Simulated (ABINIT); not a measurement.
**CsI (Pm-3m): G0W0 with and without spin-orbit coupling**

Aim: spinor G0W0 for CsI (Pm-3m) beside the scalar-relativistic result.

Main program and level: ABINIT 10.8.3; PBE and many-body steps on it, plane waves.

## Step 1: Starting point

Symmetry: Pm-3m, No. 221, cubic system. Conventional cell: a = 4.567 Å, b = 4.567 Å, c = 4.567 Å, α = 90.00°, β = 90.00°, γ = 90.00°. Cs has 8 I at 3.95 Å nearest. I has 8 Cs at 3.95 Å nearest. Farther neighbours and most contacts between anions are not listed.

The cell and positions come from the Crystallography Open Database and are kept as given unless a step says otherwise. Spin-orbit coupling is left out unless a step names it.

## Step 2: Empty states on the mesh, 2×2×2 mesh, 58 bands

This step: ABINIT 10.8.3; DFT, PBE, plane waves, norm-conserving pseudopotentials.

The sums over transitions need many empty states on a uniform mesh; this step solves for them.

run.abi reads:

```
acell 3*1.0 Angstrom
rprim 
  4.566700000000 0.000000000000 0.000000000000
  0.000000000000 4.566700000000 0.000000000000
  0.000000000000 0.000000000000 4.566700000000
ntypat 2
znucl 55 53
natom 2
typat 1 2
xred 
  0.000000000000 0.000000000000 0.000000000000
  0.500000000000 0.500000000000 0.500000000000
pp_dirpath "pseudos"
pseudos "Cs.upf, I.upf"
ecut 31
ngkpt 2 2 2
nshiftk 1
shiftk 0 0 0
kptopt 1
chksymbreak 0
iscf -2
irdden 1
istwfk *1
nband 58
nbdbuf 4
tolwfr 1e-09
nstep 60
prtvol 0
indata_prefix "in"
outdata_prefix "out"
tmpdata_prefix "tmp"
```

Started as:

```console
$ OMP_NUM_THREADS=1 mpirun -n 4 abinit run.abi > log
```

Numbers of over 12 decimals in the logs are rounded to 6 here.

What it wrote:

```text
.Version 10.8.3 of ABINIT. v10.8.2 released Aug 2026.

 Symmetries : space group Pm -3 m (#221); Bravais cP (primitive cubic)
[... echo of the input left out ...]
== DATASET  1 ==================================================================
-   mpi_nproc: 4, omp_nthreads: 1 (-1 if OMP is not activated)

--- !DatasetInfo
iteration_state: {dtset: 1, }
dimensions: {natom: 2, nkpt: 4, mband: 58, nsppol: 1, nspinor: 1, nspden: 1, mpw: 5400, }
cutoff_energies: {ecut:  31.0, pawecutdg:  -1.0, }
[...]
0.96646    0.98162    1.00334    1.00334    1.00334    1.07438    1.07438    1.07438
   1.16144    1.16144    1.16144    1.20725    1.21669    1.21669    1.21669    1.22146
   1.22146    1.22146
 prteigrs : prtvol=0 or 1, do not print more k-points.

== END DATASET(S) ==============================================================
================================================================================

 -outvars: echo values of variables after computation  --------
            nband          58
             nkpt           4
          spgroup         221
 [... the other variables as echoed above ...]

 Calculation completed.
```

Wall time 13 s (4 MPI ranks of Arm Neoverse V2, shared host); peak memory 0.28 GiB.

Numbers from this step:

- gap: 3.883 eV
- k of the valence top: 0.5, 0.5, 0
- k of the conduction bottom: 0, 0, 0
- least direct gap: 3.969 eV
- k points computed: 4
- lowest point of the top converged band, above the valence top: 29.79 eV

On this mesh the gap is 3.883 eV.

The density comes from a self-consistent run that is not shown.

## Step 3: Screening, 2×2×2 mesh, 54 bands, screening to 98 eV

The RPA dielectric matrix is built and inverted for each q.

This step: RPA screening on PBE, plane waves, norm-conserving pseudopotentials.

Changes to run.abi since step 2:

```diff
@@ -20,10 +20,11 @@
 chksymbreak 0
-iscf -2
-irdden 1
 istwfk *1
-nband 58
-nbdbuf 4
-tolwfr 1e-09
-nstep 60
-prtvol 0
+occopt 1
+irdwfk 1
+optdriver 3
+nband 54
+ecuteps 3.6
+inclvkb 0
+awtr 1
+symchi 1
 indata_prefix "in"
```

What it wrote:

```text
.Version 10.8.3 of ABINIT. v10.8.2 released Aug 2026.

 Symmetries : space group Pm -3 m (#221); Bravais cP (primitive cubic)
[... echo of the input left out ...]
== DATASET  1 ==================================================================
-   mpi_nproc: 4, omp_nthreads: 1 (-1 if OMP is not activated)

--- !DatasetInfo
iteration_state: {dtset: 1, }
dimensions: {natom: 2, nkpt: 4, mband: 54, nsppol: 1, nspinor: 1, nspden: 1, mpw: 5400, }
cutoff_energies: {ecut:  31.0, pawecutdg:  -1.0, }
electrons: {nelect:   1.60000000E+01, charge:   0.00000000E+00, occopt:   1.00000000E+00, tsmear:   1.00000000E-02, }

 SCREENING: Calculation of the susceptibility and dielectric matrices

 Based on a program developped by R.W. Godby, V. Olevano, G. Onida, and L. Reining.
 Incorporated in ABINIT by V. Olevano, G.-M. Rignanese, and M. Torrent.
.Using double precision arithmetic ; gwpc =  8

[... cell and pseudopotentials left out ...]
--------------------------------------------------------------------------------

 ==== K-mesh for the wavefunctions ====
 Number of points in the irreducible wedge :     4
[... list of points left out ...]
 Together with 48 symmetry operations and time-reversal symmetry
 yields     8 points in the full Brillouin Zone.

 ==== Q-mesh for the screening function ====
 Number of points in the irreducible wedge :     4
[... list of points left out ...]
 Together with 48 symmetry operations and time-reversal symmetry
 yields     8 points in the full Brillouin Zone.

 setmesh: FFT mesh size selected  =    30x   30x   30
          total number of points  =        27000

 vcoul_init : cutoff-mode = AUXILIARY_FUNCTION
 q-points for optical limit:   1
     1)      0.000010    0.000020    0.000030

- screening: taking advantage of time-reversal symmetry
- Maximum band index for partially occupied states nbvw = 8
- Remaining bands to be divided among processors   nbcw = 46
- Number of bands treated by each node ~11

 Number of electrons calculated from density =   16.0000; Expected =   16.0000
 average of density, n =  0.024895
 r_s =    2.1245
 omega_plasma =   15.2200 [eV]

 calculating chi0 at frequencies [eV] :
  1    0.000000E+00    0.000000E+00
  2    0.000000E+00    1.521996E+01

--------------------------------------------------------------------------------
  q-point number  1        q = ( 0.000000, 0.000000, 0.000000) [r.l.u.]
--------------------------------------------------------------------------------
[... chi0 elements left out ...]
 For q-point:  0.000010 0.000020 0.000030
  dielectric constant =   3.4301
  dielectric constant without local fields =   4.0624

  Average fulfillment of the sum rule on Im[epsilon] for q-point    1 :     68.89  [%]
[... wings left out ...]
  q-point number  2        q = ( 0.500000, 0.000000, 0.000000) [r.l.u.]
--------------------------------------------------------------------------------
[... chi0 elements left out ...]
  Average fulfillment of the sum rule on Im[epsilon] for q-point    2 :     83.69  [%]

 [... 2 further q-points ...]
```

The job ended after 2.8 s (4 MPI ranks; peak memory 0.12 GiB).

Numbers from this step:

| Property | Result |
| --- | --- |
| ε∞ with local fields, on this mesh, along the program's q direction | 3.430 |
| the same without local fields | 4.062 |
| plasma frequency | 15.22 eV |
| plane waves in the screening matrix | 203 |

Local fields lower ε∞ by 16 %. On a Γ-centred mesh this coarse the value itself is usually too large, while a short band sum pulls it down.

## Step 4: Scalar-relativistic

The self-energy is evaluated for the states that the input lists, and the levels follow from it, in one-shot runs by the linearised quasiparticle equation.

This step: G0W0 on PBE, plane waves, norm-conserving pseudopotentials.

Changes to run.abi since step 3:

```diff
@@ -23,8 +23,17 @@
 irdwfk 1
-optdriver 3
+optdriver 4
 nband 54
+gwcalctyp 0
+ecutsigx 31
+symsigma 1
+nkptgw 2
+kptgw 
+  0.5000000000 0.5000000000 0.0000000000
+  0.0000000000 0.0000000000 0.0000000000
+bdgw 
+  6 10
+  6 11
 ecuteps 3.6
-inclvkb 0
-awtr 1
-symchi 1
+irdscr 1
+ppmodel 1
 indata_prefix "in"
```

What it wrote:

```text
.Version 10.8.3 of ABINIT. v10.8.2 released Aug 2026.

 Symmetries : space group Pm -3 m (#221); Bravais cP (primitive cubic)
[... echo of the input left out ...]
== DATASET  1 ==================================================================
-   mpi_nproc: 4, omp_nthreads: 1 (-1 if OMP is not activated)

--- !DatasetInfo
iteration_state: {dtset: 1, }
dimensions: {natom: 2, nkpt: 4, mband: 54, nsppol: 1, nspinor: 1, nspden: 1, mpw: 5400, }
cutoff_energies: {ecut:  31.0, pawecutdg:  -1.0, }
electrons: {nelect:   1.60000000E+01, charge:   0.00000000E+00, occopt:   1.00000000E+00, tsmear:   1.00000000E-02, }

 SIGMA: Calculation of the GW corrections

 Based on a program developped by R.W. Godby, V. Olevano, G. Onida, and L. Reining.
 Incorporated in ABINIT by V. Olevano, G.-M. Rignanese, and M. Torrent.
.Using double precision arithmetic ; gwpc =  8

[... cell and pseudopotentials left out ...]
--------------------------------------------------------------------------------

 ==== K-mesh for the wavefunctions ====
 Number of points in the irreducible wedge :     4
[... list of points left out ...]
 Together with 48 symmetry operations and time-reversal symmetry
 yields     8 points in the full Brillouin Zone.

 ==== Q-mesh for screening function ====
 Number of points in the irreducible wedge :     4
[... list of points left out ...]
 Together with 48 symmetry operations and time-reversal symmetry
 yields     8 points in the full Brillouin Zone.

 vcoul_init : cutoff-mode = AUXILIARY_FUNCTION
 q-points for optical limit:   1
     1)      0.000010    0.000020    0.000030
 setmesh: FFT mesh size selected  =    45x   45x   45
          total number of points  =        91125

 Number of electrons calculated from density =   16.0000; Expected =   16.0000
 average of density, n =  0.024895
 r_s =    2.1245
 omega_plasma =   15.2200 [eV]

 === KS Band Gaps ===
  >>>> For spin  1
   Minimum direct gap =   3.9685 [eV], located at k-point      :   0.0000  0.0000  0.0000
   Fundamental gap    =   3.8826 [eV], Top of valence bands at :   0.5000  0.5000  0.0000
                                       Bottom of conduction at :   0.0000  0.0000  0.0000
 SIGMA fundamental parameters:
 PLASMON POLE MODEL  1
 number of plane-waves for SigmaX                 5257
 number of plane-waves for SigmaC and W            203
 number of plane-waves for wavefunctions          5257
 number of bands                                    54
 number of independent spin polarizations            1
 number of spinorial components                      1
 number of k-points in IBZ                           4
 number of q-points in IBZ                           4
 number of symmetry operations                      48
 number of k-points in BZ                            8
 number of q-points in BZ                            8
 number of frequencies for dSigma/dE                 9
 frequency step for dSigma/dE [eV]                0.25
 number of omega for Sigma on real axis              0
 max omega for Sigma on real axis  [eV]           0.00
 zcut for avoiding poles [eV]                     0.10

 EPSILON^-1 parameters (SCR file):
 dimension of the eps^-1 matrix on file            203
 dimension of the eps^-1 matrix used               203
 number of plane-waves for wavefunctions          5257
 number of bands                                    54
 number of q-points in IBZ                           4
 number of frequencies                               2
 number of real frequencies                          1
 number of imag frequencies                          1

 matrix elements of self-energy operator (all in [eV])

 Perturbative Calculation

--- !SelfEnergy_ee
iteration_state: {dtset: 1, }
kpoint     : [   0.500,    0.500,    0.000, ]
spin       : 1
KS_gap     :    4.255
QP_gap     :    5.760
Delta_QP_KS:    1.505
data: !SigmaeeData |
     Band     E0 <VxcDFT>   SigX SigC(E0)      Z dSigC/dE  Sig(E)    E-E0       E
        6   0.521 -10.701 -13.733   1.994   0.802  -0.246 -11.533  -0.832  -0.311
        7   0.521 -10.701 -13.733   1.994   0.802  -0.246 -11.533  -0.832  -0.311
        8   1.377 -11.203 -14.147   2.072   0.804  -0.243 -11.905  -0.702   0.675
        9   5.632  -6.829  -3.015  -2.854   0.837  -0.195  -6.026   0.803   6.434
       10   6.310  -7.442  -3.404  -2.847   0.836  -0.197  -6.447   0.995   7.305

--- !SelfEnergy_ee
iteration_state: {dtset: 1, }
kpoint     : [   0.000,    0.000,    0.000, ]
spin       : 1
KS_gap     :    3.968
QP_gap     :    5.508
Delta_QP_KS:    1.540
data: !SigmaeeData |
     Band     E0 <VxcDFT>   SigX SigC(E0)      Z dSigC/dE  Sig(E)    E-E0       E
        6   1.291 -11.186 -14.119   2.046   0.805  -0.243 -11.900  -0.713   0.578
        7   1.291 -11.186 -14.119   2.046   0.805  -0.243 -11.900  -0.713   0.578
        8   1.291 -11.186 -14.119   2.046   0.805  -0.243 -11.900  -0.713   0.578
        9   5.259  -6.808  -2.875  -2.948   0.840  -0.190  -5.981   0.827   6.086
       10   5.570  -6.872  -3.054  -2.831   0.835  -0.197  -6.048   0.825   6.395
       11   5.570  -6.872  -3.054  -2.831   0.835  -0.197  -6.048   0.825   6.395

== END DATASET(S) ==============================================================
================================================================================

 -outvars: echo values of variables after computation  --------
           etotal      0.0000000000E+00
            nband          54
             nkpt           4
          spgroup         221
 [... the other variables as echoed above ...]

 Calculation completed.
```

Wall time 3.8 s (4 MPI ranks); peak memory 0.57 GiB; 15 s of CPU time.

This step gave:

| Item | Value |
| --- | --- |
| G0W0 gap on the points computed | 5.411 eV |
| starting gap on the mesh | 3.883 eV |
| k of the valence top | 0.5, 0.5, 0 |
| k of the conduction bottom | 0, 0, 0 |
| Z at the valence top | 0.804 |
| Z at the conduction bottom | 0.84 |
| least direct G0W0 gap on the computed points | 5.508 eV |

The gap on the mesh goes from 3.88 eV to 5.41 eV, a correction of +1.53 eV.

## Step 5: Empty states on the mesh, 2×2×2 mesh, 118 bands

This step: DFT, PBE with spin-orbit coupling, plane waves, norm-conserving pseudopotentials.

Changes to run.abi since step 4:

```diff
@@ -15,2 +15,3 @@
 ecut 31
+nspinor 2
 ngkpt 2 2 2
@@ -20,20 +21,10 @@
 chksymbreak 0
+iscf -2
+irdden 1
 istwfk *1
-occopt 1
-irdwfk 1
-optdriver 4
-nband 54
-gwcalctyp 0
-ecutsigx 31
-symsigma 1
-nkptgw 2
-kptgw 
-  0.5000000000 0.5000000000 0.0000000000
-  0.0000000000 0.0000000000 0.0000000000
-bdgw 
-  6 10
-  6 11
-ecuteps 3.6
-irdscr 1
-ppmodel 1
+nband 118
+nbdbuf 10
+tolwfr 1e-09
+nstep 60
+prtvol 0
 indata_prefix "in"
```

What it wrote:

```text
.Version 10.8.3 of ABINIT. v10.8.2 released Aug 2026.

 Symmetries : space group Pm -3 m (#221); Bravais cP (primitive cubic)
[... echo of the input left out ...]
== DATASET  1 ==================================================================
-   mpi_nproc: 4, omp_nthreads: 1 (-1 if OMP is not activated)

--- !DatasetInfo
iteration_state: {dtset: 1, }
dimensions: {natom: 2, nkpt: 4, mband: 118, nsppol: 1, nspinor: 2, nspden: 1, mpw: 5400, }
cutoff_energies: {ecut:  31.0, pawecutdg:  -1.0, }
[...]
1.16114    1.16114    1.16144    1.16144    1.16144    1.16144    1.20768    1.20768
   1.20855    1.20855    1.21988    1.21988    1.21988    1.21988    1.22003    1.22003
   1.22003    1.22003    1.22547    1.22547    1.24448    1.24448
 prteigrs : prtvol=0 or 1, do not print more k-points.

== END DATASET(S) ==============================================================
================================================================================

 -outvars: echo values of variables after computation  --------
            nband         118
             nkpt           4
          spgroup         221
 [... the other variables as echoed above ...]

 Calculation completed.
```

It took 70 s on 4 MPI ranks; peak memory 0.41 GiB; 4.7 min of CPU time.

This step gave:

```yaml
gap: 3.638 eV
k_of_the_valence_top: 0, 0, 0
k_of_the_conduction_bottom: 0, 0, 0
least_direct_gap: 3.638 eV
k_points_computed: 4
lowest_point_of_the_top_converged_band_above_the_valence_top: 29.52 eV
```

On this mesh the gap is 3.638 eV.

The density comes from a self-consistent run that is not shown, made with spin-orbit coupling and fully relativistic files.

## Step 6: Screening, 2×2×2 mesh, 108 bands, screening to 98 eV

This step: RPA screening on PBE with spin-orbit coupling, plane waves, norm-conserving pseudopotentials.

Changes to run.abi since step 5:

```diff
@@ -21,10 +21,11 @@
 chksymbreak 0
-iscf -2
-irdden 1
 istwfk *1
-nband 118
-nbdbuf 10
-tolwfr 1e-09
-nstep 60
-prtvol 0
+occopt 1
+irdwfk 1
+optdriver 3
+nband 108
+ecuteps 3.6
+inclvkb 0
+awtr 1
+symchi 1
 indata_prefix "in"
```

What it wrote:

```text
.Version 10.8.3 of ABINIT. v10.8.2 released Aug 2026.

 Symmetries : space group Pm -3 m (#221); Bravais cP (primitive cubic)
[... echo of the input left out ...]
== DATASET  1 ==================================================================
-   mpi_nproc: 4, omp_nthreads: 1 (-1 if OMP is not activated)

--- !DatasetInfo
iteration_state: {dtset: 1, }
dimensions: {natom: 2, nkpt: 4, mband: 108, nsppol: 1, nspinor: 2, nspden: 1, mpw: 5400, }
cutoff_energies: {ecut:  31.0, pawecutdg:  -1.0, }
electrons: {nelect:   1.60000000E+01, charge:   0.00000000E+00, occopt:   1.00000000E+00, tsmear:   1.00000000E-02, }

 SCREENING: Calculation of the susceptibility and dielectric matrices

 Based on a program developped by R.W. Godby, V. Olevano, G. Onida, and L. Reining.
 Incorporated in ABINIT by V. Olevano, G.-M. Rignanese, and M. Torrent.
.Using double precision arithmetic ; gwpc =  8

[... cell and pseudopotentials left out ...]
--------------------------------------------------------------------------------

 ==== K-mesh for the wavefunctions ====
 Number of points in the irreducible wedge :     4
[... list of points left out ...]
 Together with 48 symmetry operations and time-reversal symmetry
 yields     8 points in the full Brillouin Zone.

 ==== Q-mesh for the screening function ====
 Number of points in the irreducible wedge :     4
[... list of points left out ...]
 Together with 48 symmetry operations and time-reversal symmetry
 yields     8 points in the full Brillouin Zone.

 setmesh: FFT mesh size selected  =    30x   30x   30
          total number of points  =        27000

 vcoul_init : cutoff-mode = AUXILIARY_FUNCTION
 q-points for optical limit:   1
     1)      0.000010    0.000020    0.000030

- screening: taking advantage of time-reversal symmetry
- Maximum band index for partially occupied states nbvw = 16
- Remaining bands to be divided among processors   nbcw = 92
- Number of bands treated by each node ~23

 Number of electrons calculated from density =   16.0000; Expected =   16.0000
 average of density, n =  0.024895
 r_s =    2.1245
 omega_plasma =   15.2200 [eV]

 calculating chi0 at frequencies [eV] :
  1    0.000000E+00    0.000000E+00
  2    0.000000E+00    1.521996E+01

--------------------------------------------------------------------------------
  q-point number  1        q = ( 0.000000, 0.000000, 0.000000) [r.l.u.]
--------------------------------------------------------------------------------
[... chi0 elements left out ...]
 For q-point:  0.000010 0.000020 0.000030
  dielectric constant =   3.5029
  dielectric constant without local fields =   4.1403

  Average fulfillment of the sum rule on Im[epsilon] for q-point    1 :     68.93  [%]
[... wings left out ...]
  q-point number  2        q = ( 0.500000, 0.000000, 0.000000) [r.l.u.]
--------------------------------------------------------------------------------
[... chi0 elements left out ...]
  Average fulfillment of the sum rule on Im[epsilon] for q-point    2 :     83.85  [%]

 [... 2 further q-points ...]
```

Run time: 8.9 s. Hardware: 4 MPI ranks; peak memory 0.93 GiB.

Numbers from this step:

```yaml
eps_infinity_with_local_fields_on_this_mesh_along_the_program_s_q_direction: 3.503
the_same_without_local_fields: 4.140
plasma_frequency: 15.22 eV
plane_waves_in_the_screening_matrix: 203
```

(Continued in part 2 of 2.)

[Paths, hosts, dates, memory and timing lines, banners, echoed tables and standing remarks are left out of the program output.]

[Logs are printed without paths, hosts, clocks, repeated set-up lines and the standing remarks that a program may print on its own settings, such as how far it seeks lower states.]

[Runs of the session that timed out or met a known fault of the program may be left out.]

[Hosts, paths, dates, database ids (printed as entryN), source tags and the programs' standing remarks are cut or masked in the printed files.]

[G0W0 gaps are taken among the corrected bands and points alone; a level outside them can change the order at an edge.]

[Where the unnamed code stands beside ABINIT at settings called matched, ABINIT's density can come from a denser mesh and the files from another edition; pairs whose starting gaps differed by over 0.03 eV were left out, so agreement reads better than it is.]
